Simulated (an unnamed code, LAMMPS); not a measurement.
## Amorphous carbon (80 atoms): a reference run and its variants

Density of this cell: 2.78 g/cm³. The cell holds 80 atoms: 80 C. Cell: a = 8.309 Å, b = 8.309 Å, c = 8.309 Å, α = 90.0°, β = 90.0°, γ = 90.0°. 80 atoms (80 C) placed at random at 2.78 g/cm³, melted at 5500 K for 10 ps at fixed volume with the Tersoff potential (Tersoff, Phys. Rev. B 39, 5566 (1989)). Quenched from 5500 K to 100 K at 10 K/ps and fixed volume, held 5 ps.

Geometry: as built.

Reference run: Kohn-Sham DFT, PBE, PAW (set soft_2), plane waves (unnamed code), cutoff 420 eV, k-mesh 2×2×2, fermi-dirac smearing of 0.05 eV.

```
r.m.s. force component                           : 1.286 eV/Å
pressure                                         : -3.476 GPa
spacing of highest filled and lowest empty level : 0.0464 eV
SCF cycles                                       : 10
time                                             : 16 s on 4 threads of AMD EPYC 9R45, shared host
```

Variants, in no order:
A. scf.convergence.dr2_threshold = 1e-05 and scf.initial_density.chi_scale = 0.1
B. cutoff 600 eV
C. k-mesh 3×3×3
D. own harder PAW set (820 eV)
E. Γ point alone

**Question.** Rank the variants by how far their forces lie from the reference's, least first.

A, B, D, C, E.

```csv
variant,"Δ force, r.m.s. (meV/Å)",share of r.m.s. force (%)
A. scf.convergence.dr2_threshold = 1e-05 and scf.initial_density.chi_scale = 0.1,0.099,0.0077
B. cutoff 600 eV,0.684,0.0532
D. own harder PAW set (820 eV),1.65,0.128
C. k-mesh 3×3×3,31.0,2.41
E. Γ point alone,212,16.5
```

[Logs are printed without paths, hosts, clocks, repeated set-up lines and the standing remarks that a program may print on its own settings, such as how far it seeks lower states.]

[Hosts, paths, dates, database ids (printed as entryN), source tags and the programs' standing remarks are cut or masked in the printed files.]
